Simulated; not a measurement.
System: EuSi2, space group I4_1/amd.

Symmetry: I4_1/amd, No. 141, tetragonal system. The conventional cell has a = 4.304 Å, b = 4.304 Å, c = 13.650 Å, α = 90.00°, β = 90.00°, γ = 90.00°. Eu has 12 Si at 3.11 to 3.26 Å nearest. Nearest to Si lie 3 Si at 2.35 to 2.40 Å and 6 Eu at 3.11 to 3.26 Å. Si has 3 Si at 2.35 to 2.40 Å and 6 Eu at 3.11 to 3.26 Å nearest. Farther neighbours are not listed.

```xyz
12
Lattice="-2.1520 2.1520 6.8250 4.3040 -4.3040 13.6500 2.1520 2.1520 -6.8250" Properties=species:S:1:pos:R:3 pbc="T T T"
Eu    0.0000    0.0000    0.0000
Eu    2.1520   -2.1520    6.8250
Eu    0.0000    2.1520    3.4125
Eu    2.1520    0.0000   10.2375
Si    0.0000    0.0000    5.6511
Si    2.1520   -2.1520   12.4761
Si    2.1520    0.0000    2.2386
Si    4.3040   -2.1520    9.0636
Si    2.1520    0.0000    4.5864
Si    4.3040   -2.1520   11.4114
Si    0.0000    0.0000    7.9989
Si    2.1520   -2.1520   14.8239
```

Method: PBEsol; plane-wave spin-polarised DFT, collinear, default PAW files, self-consistent single point. Run with cutoff 420 eV, 12×6×12 k-mesh, Fermi-Dirac occupations, smearing width 0.15 eV, search for lower states off, initial order antiferro q=(0,1/2,0) +-+-, supercell matrix ([1, 0, 0], [0, 2, 0], [0, 0, 1]), start orbitals atoms, PAW set soft 2, starting moments 7 -7 7 -7 0 0 0 0 0 0 0 0 μB. Functional: PBEsol. The cell is a database entry; whether it is the phase that this substance takes at low temperature was not checked, so the results belong to this structure alone. The program's own search for lower states was off in the run that this rests on. Without a U the 4f levels lie too near the Fermi level, which distorts moments, couplings and any orbital moment. The 4f shell is half filled, so it carries no orbital moment to first order.

**Question.** What does the calculation give for the site moment?

By Hund's rule a half-filled 4f shell holds seven parallel spins, so Eu carries about 7 μB. Opposed moments of equal size cancel, so the cell has no net moment. Symmetry leaves 3 kinds of site among the 12 atoms, and equivalent atoms carry values of equal size. Of the site moment by atom, the largest in size is 6.62 μB, on Eu1.

Site moment by atom:

| atom | site moment (μB) |
| --- | --- |
| Eu1 | 6.62 |
| Eu2 | -6.62 |
| Eu3 | 6.62 |
| Eu4 | -6.62 |
| Si5 | -0.01 |
| Si6 | 0.01 |
| Si7 | 0.00 |
| Si8 | 0.00 |
| Si9 | 0.01 |
| Si10 | -0.01 |
| Si11 | 0.00 |
| Si12 | 0.00 |

Measured cost: 6.2 min on 4 threads of Arm Neoverse V1, shared host (SCF, PBEsol, spin-polarised, EuSi2, 12 atoms, k-mesh 12×6×12, cutoff 420 eV).

[Logs and program files are shortened in this print: banners, set-up blocks, solver, clock and traceback lines can be left out without a mark of their own.]

[Logs are printed without paths, hosts, clocks, repeated set-up lines and the standing remarks that a program may print on its own settings, such as how far it seeks lower states.]

[Hosts, paths, dates, database ids (printed as entryN), source tags and the programs' standing remarks are cut or masked in the printed files.]

[Where a cell is said to come from a database of computed structures, the database is the Materials Project.]
